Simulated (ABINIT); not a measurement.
# CaO: G₀W₀ gap and band edges extrapolated from two small basis sets

A G₀W₀ calculation sums over empty bands and over plane waves in the screening, and both sums converge slowly. Since the cost climbs steeply with their length, it is tempting to do two cheap runs and extrapolate. For an insulating oxide such as CaO the gap is not the only target: the alignment of its bands with those of a neighbouring material needs each edge separately. We ask what two small runs predict for a third, larger one and for the complete basis.

## Where the 1/N law comes from

High empty states are nearly free-electron-like. In a cell of volume V, the number of bands below energy E is then

N ≈ V (2mE)^(3/2) / (6π²ħ³).

At large wave vector G the electrons screen as if free, and in the static limit

1 − 1/ε(G) ≈ ω_p² / (ħG²/2m)² ∝ G⁻⁴.

Multiplied by the Coulomb interaction, which falls as G⁻², this gives a screened part of W that falls as G⁻⁶. The Coulomb-hole part of the self-energy adds up these terms. A sum cut at G_max misses

∫ G² dG / G⁶ (from G_max to ∞) = 1 / (3G_max³).

With a screening cutoff E^χ ∝ G_max², the error goes as (E^χ)^(−3/2). If the number of bands is raised in step with the cutoff, this is the same as 1/N:

E(N) = E_∞ + b/N.

If only the bands are raised, the result settles on a false plateau that belongs to the fixed cutoff.

The missing terms are negative, so a short sum leaves each level too high. Because ω_p² is proportional to the electron density, the coefficient grows with the density that the state samples. It should be larger for the valence top, made of compact oxygen 2p states, than for the conduction bottom, and the two cancel only in part in the gap.

## Two runs for CaO

The gap is indirect, from Γ to X, and both points lie on the mesh. The starting structure was taken from the Crystallography Open Database.

| quantity | symbol | value | unit | origin |
| --- | --- | --- | --- | --- |
| origin of the cell | cell | measured (diffraction) | – | structure |
| k-point mesh of the calculation | k | 6×6×6 | – | setting of the run |
| bands in the sums, run 1 | N_1 | 71 | – | computed [1] |
| cutoff of the screening, run 1 | E^χ_1 | 152 | eV | computed [1] |
| bands in the sums, run 2 | N_2 | 214 | – | computed [1] |
| cutoff of the screening, run 2 | E^χ_2 | 283 | eV | computed [1] |
| bands in the sums, run 3 | N_3 | 514 | – | computed [1] |
| cutoff of the screening, run 3 | E^χ_3 | 435 | eV | computed [1] |
| quasiparticle gap on the mesh, run 1 | E(g,1) | 5.736 | eV | computed [1] |
| shift of the valence-band top (quasiparticle less Kohn-Sham), run 1 | Δ(v,1) | −0.777 | eV | computed [1] |
| quasiparticle gap on the mesh, run 2 | E(g,2) | 5.868 | eV | computed [1] |
| shift of the valence-band top (quasiparticle less Kohn-Sham), run 2 | Δ(v,2) | −1.108 | eV | computed [1] |
| band edges on the mesh: valence top, conduction bottom (fractional k) | k_v, k_c | (0, 0, 0), (0.5, 0.5, 0) | – | computed [1] |
| filled bands | N_v | 8 | – | computed [1] |
| Kohn-Sham gap on the mesh | E_g^KS | 3.662 | eV | computed [1] |

[1] Computed: ABINIT 10.8.3, G0W0 on PBE, plane waves, norm-conserving pseudopotentials.

**Gap.** Two runs fix the coefficient:

b = (E_g,1 − E_g,2) / (1/N₁ − 1/N₂)

b = (5.736 − 5.868) eV / (1/71 − 1/214) = −0.1320 eV / 0.009412 = −14.0 eV

The complete basis and the third run follow:

E_g,∞ = E_g,2 − b/N₂ = 5.868 + 14.0/214 = 5.933 eV

E_g,3 = E_g,∞ + b/N₃ = 5.933 − 14.0/514 = 5.906 eV

The predicted change from run 2 to run 3 is 5.906 − 5.868 = 0.038 eV. By this law, a gap within 0.02 eV of the limit needs

N = |b| / 0.02 eV = 14.0/0.02 = 700 bands.

**Valence edge.** The same steps applied to the shift of the valence top give

b_v = (−0.777 + 1.108) eV / 0.009412 = 0.3310 eV / 0.009412 = 35.2 eV

Δ_v,3 = −1.108 + 35.2 × (1/514 − 1/214) = −1.108 − 35.2 × 0.002727 = −1.204 eV

Δ_v,∞ = −1.108 − 35.2/214 = −1.272 eV

**Conduction edge.** The Kohn-Sham gap is the same in all runs, so the conduction edge moves by the change of the gap plus the change of the valence shift. Its coefficient is

b_c = b + b_v = −14.0 + 35.2 ≈ 21 eV.

Relative to run 2, the predicted movements are

run 3: 0.038 − 0.096 = −0.058 eV

complete basis: 0.065 − 0.164 = −0.099 eV

Both edges sink as the basis grows, the valence edge faster, and the gap opens. For a band alignment, neither edge can be taken as fixed.

**Cutoff as the variable.** The bands were not raised strictly in step with the cutoff: from run 1 to run 3, N grows about sevenfold and (E^χ)^(3/2) about fivefold. We therefore repeat the prediction with the cutoff law, energies in eV:

E_g,3 = 5.868 + (5.736 − 5.868) × (435^(−3/2) − 283^(−3/2)) / (152^(−3/2) − 283^(−3/2))

E_g,3 = 5.868 + (−0.1320) × (−9.983×10⁻⁵) / (3.236×10⁻⁴) = 5.909 eV

## Against the third run

| quantity | this estimate | held against | unit | estimate less reference |
| --- | --- | --- | --- | --- |
| gap of run 3, 1/N law | 5.906 | 5.943 (a) | eV | −0.037 |
| gap of run 3, cutoff law | 5.909 | 5.943 (a) | eV | −0.034 |
| change from run 2 to run 3 | 0.038 | 0.075 (a) | eV | −0.0370 |
| valence shift of run 3 | −1.204 | −1.251 (a) | eV | +0.047 |

(a) Full calculation, as in [1].

The reference is the third G₀W₀ run itself, with the same potentials and mesh. It tests the extrapolation, not the errors of either of those.

The gap looks well predicted only because most of it was already present in run 2. The real test is the change from run 2 to run 3, and the law gives half of it. The computed gap of run 3 also lies above the 5.933 eV predicted for the complete basis, so that limit is too low if the gap keeps rising.

The edges show where the miss arises. From run 2 to run 3 the valence edge fell by 1.251 − 1.108 ≈ 0.14 eV, against 0.096 eV predicted. Since the gap opened by 0.075 eV, the conduction edge fell by the rest, about 0.07 eV, against 0.058 eV. The valence edge alone would put the gap wrong by 0.047 eV. The conduction edge also sank further than predicted, which offsets about 0.01 eV of this and leaves the 0.037 eV in the table.

Two possible causes can be set aside. The uneven growth of bands and cutoff matters little: the two laws differ by 0.003 eV, and any mixture of them with errors of the same sign falls between their predictions. Nor does it help to count only empty bands. Subtracting the 8 filled ones stretches the interval between runs 1 and 2 most, and lowers the predicted change by a few thousandths of an eV, which is the wrong direction.

What remains is that the small runs lie short of the asymptotic range. The three gaps show this directly: plotted against 1/N, the slope between runs 2 and 3 is about twice that between runs 1 and 2. The reason can be argued. The law b/N grows without bound as N shrinks, while the true error stays finite, so a slope taken from very small runs is too shallow. The compact oxygen 2p and calcium semicore states may add to this, because their densities vary over distances that a low screening cutoff does not resolve. The wave functions themselves were given a cutoff of 36 Ha, more than twice the screening cutoff of even the third run.

With the steeper slope, the gap has about 0.05 eV still to rise beyond run 3, which puts the limit near 6.0 eV, and the 0.02 eV target needs about 1400 bands instead of 700. The valence edge would sink by a further 0.1 eV and the conduction edge by about half as much. Whether the slope has settled by run 3 cannot be told from three points, so these revised limits remain provisional.

Measured cost of this study's runs, whether or not they are used above (ABINIT, PBE, CaO, 2 atoms, cutoff 36 Ha), all on 8 MPI ranks of Arm Neoverse V2, shared host:

| run | k-mesh | bands | screening cutoff | frequencies | wall time |
| --- | --- | --- | --- | --- | --- |
| SCF | 8×8×8 | – | – | – | 4.8 s |
| states at fixed density | 6×6×6 | 522 | – | – | 14 s |
| screening | 6×6×6 | 71 | 5.6 Ha | plasmon pole | 20 s |
| G0W0 self-energy | 6×6×6 | 71 | 5.6 Ha | plasmon pole | 3.5 s |
| screening | 6×6×6 | 214 | 10.4 Ha | plasmon pole | 2 min |
| G0W0 self-energy | 6×6×6 | 214 | 10.4 Ha | plasmon pole | 25 s |
| screening | 6×6×6 | 514 | 16 Ha | plasmon pole | 11 min |
| G0W0 self-energy | 6×6×6 | 514 | 16 Ha | plasmon pole | 3 min |

Each time is that of one step. Some steps read the files of earlier runs, which need not all be listed here.
